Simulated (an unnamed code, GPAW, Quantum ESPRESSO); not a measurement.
# Bands by layer and vacuum level of monolayer T-PtSe2, part 9 of 9

How far below the vacuum do the levels of monolayer T-PtSe2 lie, and where along the normal do they sit?

From the literature, measured:
- Band energy, valence band maximum of the first layer, energy below the Fermi level: 1.47 eV (scanning tunnelling spectroscopy; MBE-grown first layer on HOPG; 77 K; Relative to the Fermi level, which depends on substrate and doping; not an intrinsic band energy). “Precise Layer-Dependent Electronic Structure of MBE-Grown PtSe2”, 2021, arxiv:2105.03334.
- Work function, average local work function of 1H domains: 4.82 eV (STM I(z) spectroscopy; 1H domains in patterned 1H/1T monolayer on Pt(111); Local work function from STM I(z) spectra, averaged over small 1H domains in a patterned, Se-deficient 1H/1T film on Pt(111); free-standing 1H unstable.). “Intrinsically patterned two-dimensional materials for selective adsorption of molecules and nanoclusters”, 2020, arxiv:2004.02433.
- Band energy, conduction band minimum above the Fermi level, 1 ML: 0.24 eV (scanning tunnelling spectroscopy; MBE-grown monolayer islands on bilayer graphene; relative to Fermi level, set by substrate work function and charge transfer from graphene; average over islands). “Atomic-layer controlled THz Spintronic emission from Epitaxially grown Two dimensional PtSe2/ferromagnet heterostructures”, 2023, arxiv:2305.06895.

unnamed code, Quantum ESPRESSO 7.5 and GPAW 26.7.0; DFT, PBEsol, plane-wave PAW, default files, scalar-relativistic (the session's first sound run).

So far, gap on the k-mesh (eV): step 3 (relaxation, PBEsol) 1.68; step 5 (with spin–orbit coupling, PBEsol spin-orbit) 1.26; step 6 (with LDA) 1.35; step 7 (the same cell in Quantum ESPRESSO) 1.40; step 11 (the same cell in GPAW, PBEsol, GPAW) 1.38.

## Step 12: GPAW with atomic orbitals

This step: DFT, PBEsol, PAW datasets of GPAW, numerical atomic orbitals (LCAO), scalar-relativistic (GPAW 26.7.0).

An atomic-orbital basis pays off in large cells; this run shows what it costs in accuracy.

run.py reads:

```python
import json
import numpy as np
from ase import Atoms
from ase.parallel import paropen
from gpaw import GPAW, PW, FermiDirac, Mixer, MixerDif, setup_paths

setup_paths.insert(0, '.')
atoms = Atoms(['Se', 'Pt', 'Se'],
              cell=[[3.724, 0.0, 0.0], [-1.862, 3.225079, 0.0], [0.0, 0.0, 17.531]],
              scaled_positions=[[0.333333, 0.666667, 0.572858], [0.0, 0.0, 0.5], [0.666667, 0.333333, 0.427142]],
              pbc=(True, True, True))
params = dict(mode='lcao',
              xc='PBEsol',
              kpts={'size': (12, 12, 1), 'gamma': True},
              occupations=FermiDirac(0.02),
              nbands=-8,
              maxiter=200,
              txt='gs.txt',
              basis='dzp',
              h=0.2,
              mixer=Mixer(0.05, 8, 80))
atoms.calc = calc = GPAW(**params)
atoms.get_potential_energy()
ef = calc.get_fermi_level()
nk, ns = len(calc.get_ibz_k_points()), calc.get_number_of_spins()
out = dict(free=atoms.get_potential_energy(force_consistent=True), ef=ef, nel=calc.get_number_of_electrons(), cell=atoms.cell[:], frac=atoms.get_scaled_positions(wrap=False),
           eig=[[calc.get_eigenvalues(k, s) for k in range(nk)] for s in range(ns)], forces=atoms.get_forces(apply_constraint=False))
out['v'] = calc.get_electrostatic_potential().mean(axis=(0, 1))
out['site_potential'] = calc.get_atomic_electrostatic_potentials()
dos = calc.dos(shift_fermi_level=False)
e = ef + np.arange(-30, 12, 0.05)
out['e'], out['dos'] = e - ef, dos.raw_dos(e, width=0.12)
kpts = [[0.333333, 0.333333, 0.0], [0.316667, 0.316667, 0.0], [0.3, 0.3, 0.0], [0.283333, 0.283333, 0.0], ..., [0.35, 0.3, 0.0]]  # list cut here
bands = calc.fixed_density(kpts=kpts, symmetry='off', txt='bands.txt')
out['band_e'] = [[bands.get_eigenvalues(k, s) for k in range(len(kpts))] for s in range(ns)]
bands.write('bands.gpw', mode='all')
with paropen('out.json', 'w') as f:
    json.dump(out, f, default=lambda a: a.tolist())
```

Run with:

```
> gpaw-setup -f PBEsol Se > setup.log
> gpaw-setup -f PBEsol Pt > setup.log
> OMP_NUM_THREADS=1 mpirun -n 4 gpaw python run.py > run.log
```

Numbers of over 12 decimals in the logs are rounded to 6 here.

The program printed:

```text
__  _  _
 | _ |_)|_||  |
 |__||  | ||/\| - 26.7.0

units:  Angstrom and eV
cores:  4
OpenMP: True

Versions:

Paths:

Git-hashes:

OMP_NUM_THREADS: 1

Environment variables:
  GPAW_CPUPY:          False
  GPAW_DEBUG:          False
  GPAW_MPI_BACKEND:    cgpaw
  GPAW_MPI_OPTIONS:    None
  GPAW_NO_C_EXTENSION: False
  GPAW_NO_GPU_MPI:     False
  GPAW_TRACE:          False
  GPAW_USE_GPUS:       False

Input parameters:
  mode=LCAO(),
  basis={'default': 'dzp'},
  h=0.2,
  kpts=MonkhorstPack(size=(12, 12, 1), gamma=True),
  maxiter=200,
  mixer=Pulay(name='pulay', nmaxold=8, beta=0.05, weight=80, sigma=0.015, g_ss=None),
  nbands=-8,
  occupations=Occupations(name='fermi-dirac', width=0.02, fixmagmom=False),
  xc=XC(name='PBEsol')

        Se

       Pt
            Se

Atoms  # Å, Bohr magnetons
|   | symbol |         x |        y |         z |    initial magnetic moments |
|---|--------|-----------|----------|-----------|-----------------------------|
| 0 |     Se | -0.000002 | 2.150054 | 10.042774 | ( 0.0000,  0.0000,  0.0000) |
| 1 |     Pt |  0.000000 | 0.000000 |  8.765500 | ( 0.0000,  0.0000,  0.0000) |
| 2 |     Se |  1.862002 | 1.075025 |  7.488226 | ( 0.0000,  0.0000,  0.0000) |

Unit cell  # Å
| periodic |         x |        y |         z |   lengths |     angles |
|----------|-----------|----------|-----------|-----------|------------|
|      yes |  3.724000 | 0.000000 |  0.000000 |  3.724000 |  90.000000 |
|      yes | -1.862000 | 3.225079 |  0.000000 |  3.724000 |  90.000000 |
|      yes |  0.000000 | 0.000000 | 17.531000 | 17.531000 | 119.999997 |

Number of symmetries: 2
Symmetry operations  # r_c * U_cc + t_c -> r_c
|   | kind |            matrix            |
|---|------|------------------------------|
| 0 |  E   |  1, 0, 0,  0, 1, 0,  0, 0, 1 |
| 1 |  i   | -1, 0, 0,  0,-1, 0,  0, 0,-1 |

BZ-sampling:
  Number of BZ points: 144
  Number of IBZ points: 74

  Monkhorst-Pack size: [12, 12, 1]
  Monkhorst-Pack shift: [0.041667, 0.041667, 0.0]

K-points  # in reciprocal-cell coordinates
|     |                                coordinates |     weight |
|-----|--------------------------------------------|------------|
|   0 | ( -0.00000000,  -0.00000000,   0.00000000) | 0.00694444 |
|   1 | ( -0.00000000,   0.08333333,   0.00000000) | 0.01388889 |
|   2 | ( -0.00000000,   0.16666667,   0.00000000) | 0.01388889 |
|   3 | ( -0.00000000,   0.25000000,   0.00000000) | 0.01388889 |
|   4 | ( -0.00000000,   0.33333333,   0.00000000) | 0.01388889 |
|   5 | ( -0.00000000,   0.41666667,   0.00000000) | 0.01388889 |
[...]
| ... |                                            |            |
[...]
basis functions: 53
Spin-components: 1 (collinear spins)
Bands:           22
Projectors:      16
Spin-degeneracy: 2
Datatype:        <class 'complex'>

  Storage: CPU
  Wave functions: 1_380_544 bytes (345_136 per core)

Parallelization:
  kpt:    4
  domain: 1
  band:   1

Density:
  Valence electrons: 28.0
  Components: 1
  Grid points: [16 16 88]
  Charge: 0.0  # |e|

Potential:
  Grid points: [16 16 88]

species:
  Se:
    name:    Selenium
    Z:       34.0
    valence: 6
    core:    28
    charge:  0.0  # [|e|]
    compensation charges:
      type: gauss
      rc: 0.27  # [Å]
      lmax: 2
    cutoffs:
      filter: 1.77  # [Å]
      core: 2.67  # [Å]
    projectors
    | kind |    occ | energy [eV] | rcut [Å] |
    |------|--------|-------------|----------|
    |   4s |  2.000 |     -17.281 |    0.847 |
    |   4p |  4.000 |      -6.511 |    1.005 |
    |    s |        |       9.930 |    0.847 |
    |    p |        |      20.700 |    1.005 |
    |    d |        |       0.000 |    0.847 |

    LCAO basis set for Se:
      Name: dzp
      File: Se.dzp.basis.gz
      Number of radial functions: 5
      Number of spherical harmonics: 13
[...]
l=1, rc=4.2188 Bohr: 4p-dz split-valence wave
        l=2, rc=7.2656 Bohr: d-type Gaussian polarization
      Number of RI-basis functions 0

  Pt:
    name:    Platinum
    Z:       78.0
    valence: 16
    core:    62
    charge:  0.0  # [|e|]
    compensation charges:
      type: gauss
      rc: 0.41  # [Å]
      lmax: 2
    cutoffs:
      filter: 2.26  # [Å]
      core: 2.26  # [Å]
    projectors
    | kind |    occ | energy [eV] | rcut [Å] |
    |------|--------|-------------|----------|
    |   6s |  1.000 |      -5.666 |    1.307 |
    |   5p |  6.000 |     -56.073 |    1.371 |
    |   6p |  0.000 |      -0.783 |    1.371 |
    |   5d |  9.000 |      -6.179 |    1.307 |
    |    s |        |      21.545 |    1.307 |
    |    d |        |      21.032 |    1.307 |

    LCAO basis set for Pt:
      Name: dzp
      File: Pt.dzp.basis.gz
      Number of radial functions: 9
      Number of spherical harmonics: 27
        l=0, rc=8.5938 Bohr: 6s-sz confined orbital
        l=1, rc=3.5781 Bohr: 5p-sz confined orbital
        l=1, rc=13.6250 Bohr: 6p-sz confined orbital
        l=2, rc=6.0938 Bohr: 5d-sz confined orbital
        l=0, rc=5.0625 Bohr: 6s-dz split-valence wave
        l=1, rc=2.4219 Bohr: 5p-dz split-valence wave
        l=1, rc=8.3281 Bohr: 6p-dz split-valence wave
        l=2, rc=3.6406 Bohr: 5d-dz split-valence wave
        l=1, rc=8.5938 Bohr: p-type Gaussian polarization
      Number of RI-basis functions 0

Reference energy: -632352.254211  # eV

eigensolver:
  <gpaw.new.lcao.eigensolver.LCAOEigensolver object at 0x154867c9d8b0>
density mixing:
  Pulay-Mixer
  Linear mixing parameters: 0.05
  Old densities: 8
  Fourier metric: weight=80, sigma=0.015

occupation numbers:
  Fermi-Dirac:
    width: 0.0200  # eV

FastPoissonSolver using
    Stencil: 8*3+1=25 point O(h^6) finite-difference Laplacian
    FFT axes: [np.int64(0), np.int64(1), np.int64(2)]
    FST axes: []

xc functional:
  name: PBEsol with 2 nearest neighbor stencil
interpolation: tri-quintic # 5. degree polynomial

convergence criteria:
- Maximum [total energy] change in last 3 cyles: 0.0005 eV / valence electron
- Maximum integral of absolute [dens]ity change: 0.0001 electrons / valence electron
- Maximum integral of absolute [eigenst]ate change: 4e-08 eV^2 / valence electron
maximum number of iterations: 200

SCF iterations
|iter     |      energy | eigst |  dens |
|---------|-------------|-------|-------|
|iter:   1|  -15.885167 |      c|       |
|iter:   2|  -15.546870 |      c| -1.11 |
|iter:   3|  -15.022051 |      c| -1.17 |
|iter:   4|  -14.885451 |      c| -1.41 |
|iter:   5|  -14.874801 |      c| -1.94 |
|iter:   6|  -14.868052 |      c| -2.13 |
|iter:   7|  -14.868032c|      c| -2.65 |
|iter:   8|  -14.867374c|      c| -2.66 |
|iter:   9|  -14.867361c|      c| -3.49 |
|iter:  10|  -14.867357c|      c| -3.74 |
|iter:  11|  -14.867357c|      c| -4.90c|

Converged in 11 steps
Energy contributions relative to reference atoms: (reference = -632352.254211)

Energy contributions:
  Kinetic:           9.630961
  Coulomb:         -11.595399
  Zero:              0.214286
  External:          0.000000
  Xc:              -13.117205
  Entropy:          -0.000000
  Spinorbit:         0.000000
  ----------------------------
  Free energy:     -14.867357
  Extrapolated:    -14.867357

dipole moment: (-6.449759, -11.171312, 0.000000)  # |e|*Ang

Fermi level: -1.005
Eigenvalues  # (at kpt = [-0.000, -0.000, 0.000])
| band index |      eig [eV] | occ [0-2] |
|------------|---------------|-----------|
|          0 |       -54.895 |     2.000 |
|        ... |               |           |
|          6 |        -7.347 |     2.000 |
|          7 |        -7.144 |     2.000 |
|          8 |        -4.948 |     2.000 |
|          9 |        -4.948 |     2.000 |
|         10 |        -3.125 |     2.000 |
[...]
|         19 |         6.510 |     0.000 |
|         20 |         6.511 |     0.000 |
|         21 |        10.405 |     0.000 |

Gap: 1.414 eV
Transition (v -> c):
  (s=0, k=20, n=13, [0.17, -0.33, 0.00]) -> (s=0, k=33, n=14, [0.25, -0.25, 0.00])
Direct/indirect transitions are different
Direct gap: 1.558 eV
Transition at: (s=0, k=36, n=13, [0.25, -0.00, 0.00])

Forces  # eV/Ang
|        x |        y |        z |
|----------|----------|----------|
| -0.00023 |  0.00006 |  0.42733 |  # Se   0
|  0.00000 |  0.00000 |  0.00000 |  # Pt   1
|  0.00023 | -0.00006 | -0.42733 |  # Se   2

```

Numbers from this step:

- free energy: -14.87 eV
- Fermi energy: -1.005 eV
- gap on the k-mesh: 1.414 eV
- ionisation potential, upper face: 5.689 eV
- upper vacuum level less the lowest empty level (Kohn–Sham affinity): 4.318 eV
- ionisation potential, lower face: 5.689 eV
- gap on the path: 1.371 eV

A(k,E), total over k along the path and E. Zero: valence-band maximum.

Ten even steps from '0' (0.02 eV⁻¹) to '9' (4.08 eV⁻¹), each cell a mean:
```
000000000000000000013333200000
000000000000000000000000000000
000000000000000000000000000000
000000000001210000000000000000
000000000346464333333344410000
233333133320002200012333366432
543334643100000131231000001345
000000000000000002100000000000
000000000000000000000000000000
000013346776667774200000000000
013321475444444447743000000000
752125410002331000254431246667
113452000231013200014444632111
345532233100000133333689643333
443211100013331100112444664444
321100125665446653333100023233
556777652000000023233345555555
001232210000000001222343223310
566545666433223456666433333465
544444445678988754431000000135
011000000000000000002321123310
000000000000000000000012210000
```
Columns: k along the path (Å⁻¹) from 0 to 2.66; rows upwards: E (eV) from -6.72 to 5.20.

Peaks of A(k,E) at the labelled points: for each region the eleven nearest the zero at most, each over 6 % of that point's highest, and the highest may be left out; weight and spread sum the levels within three half widths or 0.3 eV, so near peaks share levels. Peaks of the spectral function, the first 40 of 64 rows:

```tsv
point	weight on	E (eV)	A (1/eV)	weight near the peak	rms spread of levels (eV)
K	total	-5.46	3.582	1	0
K	total	-5.06	6.539	2	0
K	total	-3.52	6.451	2	0
K	total	-2.6	3.601	1	0
K	total	-2.3	3.57	2	0.155
K	total	-1.04	6.423	2	0
K	total	1.88	6.359	2	0
K	top	-5.46	0.131	0.036	0
K	top	-5.06	0.244	0.074	0
K	top	-3.52	0.792	0.248	0
K	top	-2.3	0.282	0.093	0.084
K	top	-1.04	0.761	0.238	0
K	top	1.88	0.955	0.301	0
K	middle	-5.46	1.114	0.309	0
K	middle	-5.06	2.08	0.635	0
K	middle	-3.52	3.119	0.971	0
K	middle	-2.6	1.815	0.547	0
K	middle	-1.04	2.702	0.843	0
K	middle	1.88	1.42	0.446	0
Γ	total	-5.36	7.012	3	0.096
Γ	total	-5.18	4.543	3	0.096
Γ	total	-2.96	6.404	2	0
Γ	total	-1.14	3.354	1	0
Γ	total	-0.54	3.497	1	0
Γ	total	-0.04	6.489	2	0.001
Γ	total	3.04	6.362	2	0.001
Γ	top	-5.16	0.479	0.171	0.073
Γ	top	-1.14	0.452	0.134	0
Γ	top	-0.54	0.718	0.219	0
Γ	top	-0.04	0.431	0.127	0.001
Γ	top	3.04	0.613	0.192	0.001
Γ	middle	-5.36	3.656	1.478	0.091
Γ	middle	-2.96	3.667	1.149	0
Γ	middle	-1.14	0.511	0.147	0
Γ	middle	-0.54	0.887	0.266	0
Γ	middle	-0.04	0.798	0.239	0.001
Γ	middle	3.04	0.816	0.256	0.001
M	total	-6.3	3.205	1	0
M	total	-4.82	3.293	1	0
M	total	-3.96	5.026	2	0.054
```

From the valence-band maximum. Planar mean, electrostatic potential against z:

```tsv
z (Å)	planar mean, electrostatic potential (eV)
0.0	5.69
0.5	5.69
1.0	5.69
1.5	5.69
2.0	5.69
2.5	5.69
3.0	5.69
3.5	5.69
4.0	5.69
4.5	5.69
5.0	5.67
5.5	5.60
6.0	5.20
6.5	3.39
7.0	-3.82
7.5	-15.2
8.0	-8.17
8.5	-12.0
9.0	-12.5
9.5	-7.98
10.0	-15.2
10.5	-4.61
11.0	3.16
11.5	5.15
12.0	5.59
12.5	5.67
13.0	5.69
13.5	5.69
14.0	5.69
14.5	5.69
15.0	5.69
15.5	5.69
16.0	5.69
16.5	5.69
17.0	5.69
```

The DOS has structure finer than the step of the table below, so its rows give means over 0.5 eV, whole bins alone (the curve runs from -15.5 to 7.93 eV). Peaks (eV: height): -12.37: 6.63, -4.97: 6.55, -3.67: 6.49, -2.37: 7.40, -0.17: 4.31, 1.73: 3.50, 2.33: 4.59.

DOS against E, zero at the valence-band maximum; means over each step:

E (eV), DOS (states/eV/cell) and a bar:
```
    -15.0       0.00 
    -14.5       0.05 
    -14.0       0.64 ####
    -13.5       0.87 #####
    -13.0       1.37 ########
    -12.5       4.54 ###########################
    -12.0       0.53 ###
    -11.5       0.00 
    -11.0       0.00 
    -10.5       0.00 
    -10.0       0.00 
     -9.5       0.00 
     -9.0       0.00 
     -8.5       0.00 
     -8.0       0.00 
     -7.5       0.00 
     -7.0       0.00 
     -6.5       0.15 #
     -6.0       1.19 #######
     -5.5       2.56 ################
     -5.0       4.96 ##############################
     -4.5       2.57 ################
     -4.0       2.54 ###############
     -3.5       4.08 #########################
     -3.0       1.79 ###########
     -2.5       3.48 #####################
     -2.0       2.42 ###############
     -1.5       2.49 ###############
     -1.0       2.66 ################
     -0.5       2.77 #################
      0.0       2.35 ##############
      0.5       0.00 
      1.0       0.01 
      1.5       1.52 #########
      2.0       2.83 #################
      2.5       3.10 ###################
      3.0       0.54 ###
      3.5       0.00 
      4.0       0.00 
      4.5       0.00 
      5.0       0.40 ##
      5.5       1.09 #######
      6.0       1.31 ########
      6.5       1.71 ##########
      7.0       1.98 ############
      7.5       2.23 #############
```

Levels are drawn here with a half width of 0.1 eV, so heights of A(k,E) don't compare between steps with other widths.

## Step 13: Cross-check between programs

Each program ran the same cell and functional with its own potentials and basis. Levels are from each run's zero of energy. The LCAO run uses a double-zeta polarised basis, which isn't converged: its levels can miss those of plane waves by tenths of an eV or more, filled ones included.

```tsv
quantity	unnamed code	QE	GPAW	GPAW LCAO
ionisation potential, upper face (eV)	5.75	5.75	5.75	5.71
gap on the path (eV)	1.36	1.36	1.34	1.37
level at K (eV)	-2.62	-2.62	-2.63	-2.60
level at K (eV)	-2.26	-2.26	-2.25	-2.29
level at K (eV)	-1.00	-1.00	-1.01	-1.04
level at K (eV)	1.85	1.84	1.83	1.87
level at Γ (eV)	-2.94	-2.94	-2.95	-2.96
level at Γ (eV)	-1.18	-1.18	-1.17	-1.14
level at Γ (eV)	-0.58	-0.58	-0.58	-0.55
level at Γ (eV)	-0.05	-0.05	-0.04	-0.04
level at M (eV)	-2.35	-2.35	-2.36	-2.36
level at M (eV)	-2.00	-2.00	-2.00	-2.01
level at M (eV)	-1.97	-1.97	-1.96	-2.01
level at M (eV)	-1.39	-1.38	-1.38	-1.37
```

## Step 14: What came out

```yaml
ionisation_potential: 5.73 eV
electron_affinity_kohn_sham: 4.36 eV
```

In words: The valence top of monolayer T-PtSe2 lies 5.73 eV below the vacuum and the lowest empty level 4.36 eV without spin–orbit coupling (5.59 and 4.35 eV with it). The gap on the path is indirect, from a point between K and Γ to a point between Γ and M; with spin–orbit coupling it is indirect, from Γ to a point between Γ and M, 1.24 eV. At 21.2 eV the valence spectrum has its highest listed peaks within 10.8 eV at 0.2 eV (Se 4p), 1.2 eV (Se 4p), 2.3 eV (Pt 5d), 3.6 eV (Pt 5d) and 4.9 eV (Pt 5d). At 1486.7 eV the valence spectrum has its highest listed peaks within 13 eV at 0.2 eV (Se 4p), 1.3 eV (Pt 5d), 2.3 eV (Pt 5d), 3.6 eV (Pt 5d) and 4.9 eV (Pt 5d). The shell named is the one with most of the intensity, cross sections included, not always the one with most states there. In the main run, from 1486.7 eV towards hard X-rays the Se 4s share grows by 13 points, as its cross section falls more slowly with photon energy than those of the shells it gains on. With spin-orbit coupling on, the ionisation potential moves from 5.73 to 5.59 eV. With LDA, the ionisation potential moves from 5.73 to 5.92 eV. The plane-wave programs agree on the ionisation potential, upper face to 0.01 eV. The plane-wave programs agree on the gap on the path to 0.02 eV. Over the 12 levels in this table, those of QE differ from the unnamed code's by 0.003 eV on average and 0.006 eV at most, matching each to the nearest level within 0.3 eV. Over the 12 levels in this table, those of GPAW differ from the unnamed code's by 0.009 eV on average and 0.020 eV at most, matching each to the nearest level within 0.3 eV. Over the 12 levels in this table, those of GPAW LCAO differ from the unnamed code's by 0.025 eV on average and 0.041 eV at most, matching each to the nearest level within 0.3 eV. No difference from the measured values is worked out, since they weren't matched one to one with these outputs. The in-plane lattice is the parent's, not this functional's own, and band edges are sensitive to such strain. Where the k-mesh misses a band edge that the path finds, ionisation potential and affinity are moved to the path's edges (steps: bands, soc, lda, qe potential, gpaw and gpaw lcao). The affinity uses the Kohn–Sham gap, which is too small, so the true affinity is lower and the true ionisation potential usually higher.

[Logs are printed without paths, hosts, clocks, repeated set-up lines and the standing remarks that a program may print on its own settings, such as how far it seeks lower states.]

[Hosts, paths, dates, database ids (printed as entryN), source tags and the programs' standing remarks are cut or masked in the printed files.]

[Maps of the electrostatic potential energy from the unnamed code leave out the sawtooth potential of an applied field or a dipole correction, so their vacuum need not be flat; work functions include it.]
